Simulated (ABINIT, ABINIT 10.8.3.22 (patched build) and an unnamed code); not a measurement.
## Do two plane-wave codes agree on RbBr (Fm-3m)?

Wanted: a cross-check of GW on RbBr (Fm-3m) between programs and kinds of potentials.

Method: PBE and many-body steps on it, plane waves, in ABINIT 10.8.3.22 (patched build) and the unnamed code.

This is a report of a sequence of runs, with most program output left out.

The database entry behind the starting cell differs from later determinations by our own check (about 0.5 % short), so it need not match the best structure at ambient conditions.

**1. The starting structure**

Symmetry: Fm-3m, No. 225, cubic system. The conventional cell has a = 6.854 Å, b = 6.854 Å, c = 6.854 Å, α = 90.00°, β = 90.00°, γ = 90.00°. Rb has 6 Br at 3.43 Å nearest. Nearest to Br lie 6 Rb at 3.43 Å. Farther neighbours and most contacts between anions are not listed.

As a file:

```cif
data_structure
_symmetry_space_group_name_H-M 'P 1'
_symmetry_Int_Tables_number 1
_cell_length_a 4.8465
_cell_length_b 4.8465
_cell_length_c 4.8465
_cell_angle_alpha 60.000
_cell_angle_beta 60.000
_cell_angle_gamma 60.000
_cell_volume 80.50
loop_
_atom_site_label
_atom_site_type_symbol
_atom_site_fract_x
_atom_site_fract_y
_atom_site_fract_z
_atom_site_occupancy
Rb1 Rb 0.00000 0.00000 0.00000 1
Br2 Br 0.50000 0.50000 0.50000 1
```

The cell and positions come from the Crystallography Open Database and are kept as given unless a step says otherwise.

**2. Empty states on the mesh, 4×4×4 mesh, 150 bands**

This step: ABINIT 10.8.3.22 (patched build); DFT, PBE, plane waves, norm-conserving pseudopotentials.

The sums over transitions need many empty states on a uniform mesh; this step solves for them.

Contents of run.abi:

```
acell 3*1.0 Angstrom
rprim 
  0.000000000000 3.427000000000 3.427000000000
  3.427000000000 0.000000000000 3.427000000000
  3.427000000000 3.427000000000 -0.000000000000
ntypat 2
znucl 37 35
natom 2
typat 1 2
xred 
  0.000000000000 0.000000000000 0.000000000000
  0.500000000000 0.500000000000 0.500000000000
pp_dirpath "pseudos"
pseudos "Rb.upf, Br.upf"
ecut 19
ngkpt 4 4 4
nshiftk 1
shiftk 0 0 0
kptopt 1
chksymbreak 0
iscf -2
irdden 1
istwfk *1
nband 150
nbdbuf 12
tolwfr 1e-09
nstep 60
prtvol 0
indata_prefix "in"
outdata_prefix "out"
tmpdata_prefix "tmp"
```

Command:

```bash
$ abinit run.abi > log
```

This step gave:

```
gap                                                           : 4.364 eV
k of the valence top                                          : 0, 0, 0
k of the conduction bottom                                    : 0, 0, 0
least direct gap                                              : 4.364 eV
k points computed                                             : 8
lowest point of the top converged band, above the valence top : 74.3693 eV
```

On this mesh the gap is 4.364 eV.

The density comes from a self-consistent run that is not shown.

**3. Screening, 4×4×4 mesh, 61 bands, screening to 114.3 eV**

The RPA dielectric matrix is built and inverted for each q.

This step: RPA screening on PBE, plane waves, norm-conserving pseudopotentials.

Edit run.abi of step 2 so:

```diff
@@ -20,10 +20,11 @@
 chksymbreak 0
-iscf -2
-irdden 1
 istwfk *1
-nband 150
-nbdbuf 12
-tolwfr 1e-09
-nstep 60
-prtvol 0
+occopt 1
+irdwfk 1
+optdriver 3
+nband 61
+ecuteps 4.2
+inclvkb 2
+awtr 1
+symchi 1
 indata_prefix "in"
```

Command:

```bash
$ abinit run.abi > log
```

Numbers from this step:

| Item | Value |
| --- | --- |
| ε∞ with local fields, on this mesh, along the program's q direction | 2.358 |
| the same without local fields | 2.834 |
| plasma frequency | 16.56 eV |
| plane waves in the screening matrix | 229 |

Local fields lower ε∞ by 17 %.

**4. ABINIT, norm-conserving, Godby-Needs plasmon pole**

The self-energy is evaluated for the states that the input lists, and the levels follow from it, in one-shot runs by the linearised quasiparticle equation.

This step: G0W0 on PBE, plane waves, norm-conserving pseudopotentials.

Edit run.abi of step 3 so:

```diff
@@ -23,8 +23,15 @@
 irdwfk 1
-optdriver 3
+optdriver 4
 nband 61
+gwcalctyp 0
+ecutsigx 19
+symsigma 1
+nkptgw 1
+kptgw 
+  0.0000000000 0.0000000000 0.0000000000
+bdgw 
+  6 12
 ecuteps 4.2
-inclvkb 2
-awtr 1
-symchi 1
+irdscr 1
+ppmodel 1
 indata_prefix "in"
```

Command:

```bash
$ abinit run.abi > log
```

Numbers from this step:

```
G0W0 gap on the points computed              : 6.547 eV
starting gap on the mesh                     : 4.364 eV
k of the valence top                         : 0, 0, 0
k of the conduction bottom                   : 0, 0, 0
Z at the valence top                         : 0.817
Z at the conduction bottom                   : 0.87
least direct G0W0 gap on the computed points : 6.547 eV
```

The gap on the mesh goes from 4.36 eV to 6.55 eV, a correction of +2.18 eV.

**5. Screening, 4×4×4 mesh, 61 bands, screening to 114.3 eV**

This step: RPA screening on PBE, plane waves, norm-conserving pseudopotentials.

Edit run.abi of step 4 so:

```diff
@@ -23,15 +23,14 @@
 irdwfk 1
-optdriver 4
+optdriver 3
 nband 61
-gwcalctyp 0
-ecutsigx 19
-symsigma 1
-nkptgw 1
-kptgw 
-  0.0000000000 0.0000000000 0.0000000000
-bdgw 
-  6 12
 ecuteps 4.2
-irdscr 1
-ppmodel 1
+inclvkb 2
+awtr 1
+symchi 1
+gwcalctyp 2
+nfreqre 16
+freqremax 40 eV
+nfreqim 8
+spmeth 1
+nomegasf 120
 indata_prefix "in"
```

Command:

```bash
$ abinit run.abi > log
```

Numbers from this step:

| Item | Value |
| --- | --- |
| ε∞ with local fields, on this mesh, along the program's q direction | 2.360 |
| the same without local fields | 2.837 |
| plasma frequency | 16.56 eV |
| plane waves in the screening matrix | 229 |

**6. ABINIT, norm-conserving, contour deformation**

This step: G0W0 on PBE, plane waves, norm-conserving pseudopotentials.

Edit run.abi of step 5 so:

```diff
@@ -23,14 +23,14 @@
 irdwfk 1
-optdriver 3
+optdriver 4
 nband 61
+gwcalctyp 2
+ecutsigx 19
+symsigma 1
+nkptgw 1
+kptgw 
+  0.0000000000 0.0000000000 0.0000000000
+bdgw 
+  6 12
 ecuteps 4.2
-inclvkb 2
-awtr 1
-symchi 1
-gwcalctyp 2
-nfreqre 16
-freqremax 40 eV
-nfreqim 8
-spmeth 1
-nomegasf 120
+irdscr 1
 indata_prefix "in"
```

Command:

```bash
$ abinit run.abi > log
```

Numbers from this step:

* G0W0 gap on the points computed: 6.522 eV
* starting gap on the mesh: 4.364 eV
* k of the valence top: 0, 0, 0
* k of the conduction bottom: 0, 0, 0
* Z at the valence top: 0.81
* Z at the conduction bottom: 0.868
* least direct G0W0 gap on the computed points: 6.522 eV

Against G0W0 in ABINIT (4×4×4 mesh, 61 bands, screening to 114.3 eV, Godby-Needs plasmon pole), the gap moves by −0.025 eV.

**7. The unnamed code, norm-conserving, Godby-Needs plasmon pole**

This step: unnamed code; G0W0 on PBE, plane waves, norm-conserving pseudopotentials.

G0W0 replaces the xc potential by the self-energy, built once from these orbitals. Only a window of levels is corrected, while the sums run over the empty bands that the input names.

Contents of input.yaml:

```yaml
crystal:
  lattice:
    - [0.0, 3.427, 3.427]
    - [3.427, 0.0, 3.427]
    - [3.427, 3.427, 0.0]
  atoms:
    - { symbol: Rb, position: [0.0, 0.0, 0.0] }
    - { symbol: Br, position: [0.5, 0.5, 0.5] }
kpoints:
  mp_grid: { grid: [4, 4, 4] }
hamiltonian:
  xc: pbe
  pseudopotentials: { kind: nc, accuracy: standard }
scf:
  occupations: { method: fixed }
gw:
  n_empty_bands: 53
  ecut_chi: 114.29
  qp_bands: [v2, c2]
  qp_kpoints: [[0.0, 0.0, 0.0]]
  screening: { model: godby_needs }
  pair_densities: pseudo
  plasmon_pole_fit_frequency: 16.5551
basis:
  ecutwfc: 517.02
```

Command:

```bash
$ dft run input.yaml --threads 1 --pin off --max-ram 1382MiB --backend cpu --events-out ev --progress --plain --runs-dir out
```

Run time: 5.2 s. Hardware: 1 thread; peak memory 0.35 GiB.

This step gave:

| Property | Result |
| --- | --- |
| G0W0 gap on the points computed | 6.546 eV |
| starting gap on the mesh | 4.365 eV |
| Z at the valence top | 0.8157 |
| Z at the conduction bottom | 0.8690 |
| k of the valence top | 0, 0, 0 |
| k of the conduction bottom | 0, 0, 0 |
| gap by the linearised equation | 6.566 eV |

Against G0W0 in ABINIT (4×4×4 mesh, 61 bands, screening to 114.3 eV, Godby-Needs plasmon pole), the gap moves by −0.001 eV.

**8. The unnamed code, PAW, contour deformation**

This step: G0W0 on PBE, plane waves, PAW.

input.yaml, the sections that differ from step 7:

```yaml
hamiltonian:
  xc: pbe
gw:
  n_empty_bands: 53
  ecut_chi: 114.29
  qp_bands: [v2, c2]
  qp_kpoints: [[0.0, 0.0, 0.0]]
  screening: { model: contour_deformation }
# crystal, kpoints, scf: as in step 7
# basis: removed
```

The job ended after 6.2 s (1 thread; peak memory 0.29 GiB).

This step gave:

| Quantity | Value |
| --- | --- |
| G0W0 gap on the points computed | 6.546 eV |
| starting gap on the mesh | 4.364 eV |
| Z at the valence top | 0.8057 |
| Z at the conduction bottom | 0.8641 |
| k of the valence top | 0, 0, 0 |
| k of the conduction bottom | 0, 0, 0 |
| gap by the linearised equation | 6.578 eV |

Against G0W0 in ABINIT (4×4×4 mesh, 61 bands, screening to 114.3 eV, contour deformation), the gap moves by +0.024 eV.

**9. The unnamed code, norm-conserving, contour deformation**

This step: G0W0 on PBE, plane waves, norm-conserving pseudopotentials.

Edit input.yaml of step 8 so:

```diff
@@ -12,2 +12,3 @@
   xc: pbe
+  pseudopotentials: { kind: nc, accuracy: standard }
 scf:
@@ -20 +21,4 @@
   screening: { model: contour_deformation }
+  pair_densities: pseudo
+basis:
+  ecutwfc: 517.02
```

The job ended after 6 s (1 thread; peak memory 0.26 GiB).

Numbers from this step:

- G0W0 gap on the points computed: 6.517 eV
- starting gap on the mesh: 4.365 eV
- k of the valence top: 0, 0, 0
- k of the conduction bottom: 0, 0, 0
- gap by the linearised equation: 6.549 eV

Against G0W0 in ABINIT (4×4×4 mesh, 61 bands, screening to 114.3 eV, contour deformation), the gap moves by −0.005 eV.

**10. The runs together**

Times are wall times on the hardware named with each run, good to a factor of about two.

```tsv
run	mesh	bands	screening cutoff (eV)	DFT gap (eV)	gap on the mesh (eV)	direct (eV)	ε∞ used	time
ABINIT, norm-conserving, Godby-Needs plasmon pole	4×4×4	61	114.3	4.364	6.547	6.547	2.36	-
ABINIT, norm-conserving, contour deformation	4×4×4	61	114.3	4.364	6.522	6.522	2.36	-
unnamed code, norm-conserving, Godby-Needs plasmon pole	4×4×4	61	114.29	4.365	6.546	-	2.36	5.2 s
unnamed code, PAW, contour deformation	4×4×4	61	114.29	4.364	6.546	-	2.36	6.2 s
unnamed code, norm-conserving, contour deformation	4×4×4	61	114.29	4.365	6.517	-	2.36	6 s
```

**11. Outcome**

| Item | Value |
| --- | --- |
| ABINIT, norm-conserving, Godby-Needs plasmon pole | 6.547 eV |
| ABINIT, norm-conserving, contour deformation | 6.522 eV |
| unnamed code, norm-conserving, Godby-Needs plasmon pole | 6.546 eV |
| unnamed code, PAW, contour deformation | 6.546 eV |
| unnamed code, norm-conserving, contour deformation | 6.517 eV |
| known limits | not at the basis limit; no spin-orbit coupling |

**Reading.** The unnamed code, norm-conserving, Godby-Needs plasmon pole lies −0.001 eV from ABINIT, norm-conserving, Godby-Needs plasmon pole; the starts differ by +0.001 eV and the shifts by −0.002 eV. The unnamed code solves the quasiparticle equation for its root while ABINIT linearises it; linearised, the unnamed code gives 6.566 eV, +0.019 eV from ABINIT. The unnamed code, PAW, contour deformation lies +0.024 eV from ABINIT, norm-conserving, contour deformation; the starts differ by +0.001 eV and the shifts by +0.024 eV. The unnamed code solves the quasiparticle equation for its root while ABINIT linearises it; linearised, the unnamed code gives 6.578 eV, +0.056 eV from ABINIT. The unnamed code, norm-conserving, contour deformation lies −0.005 eV from ABINIT, norm-conserving, contour deformation; the starts differ by +0.001 eV and the shifts by −0.006 eV. The unnamed code solves the quasiparticle equation for its root while ABINIT linearises it; linearised, the unnamed code gives 6.549 eV, +0.027 eV from ABINIT. Rows with PAW differ in potentials and in the treatment of core-valence exchange; only pairs with norm-conserving files and the same frequency model test the programs themselves. The unnamed code builds its density on the GW mesh itself and its time holds the whole chain; ABINIT read a density from a denser mesh. Bands and cutoff are finite, so the gap is not at the basis limit. The miss can reach some tenths of an eV and take either sign; the mesh is an error of its own. In the G0W0 runs levels were corrected at 1 k point alone, so a gap called «on the mesh» is the least over those, and an edge elsewhere would be missed. The many-body steps are scalar-relativistic: spin-orbit coupling is not in them.

[Paths, hosts, dates, memory and timing lines, banners, echoed tables and standing remarks are left out of the program output.]

[Logs are printed without paths, hosts, clocks, repeated set-up lines and the standing remarks that a program may print on its own settings, such as how far it seeks lower states.]

[Runs of the session that timed out or met a known fault of the program may be left out.]

[Hosts, paths, dates, database ids (printed as entryN), source tags and the programs' standing remarks are cut or masked in the printed files.]

[G0W0 gaps are taken among the corrected bands and points alone; a level outside them can change the order at an edge.]

[Where the unnamed code stands beside ABINIT at settings called matched, ABINIT's density can come from a denser mesh and the files from another edition; pairs whose starting gaps differed by over 0.03 eV were left out, so agreement reads better than it is.]
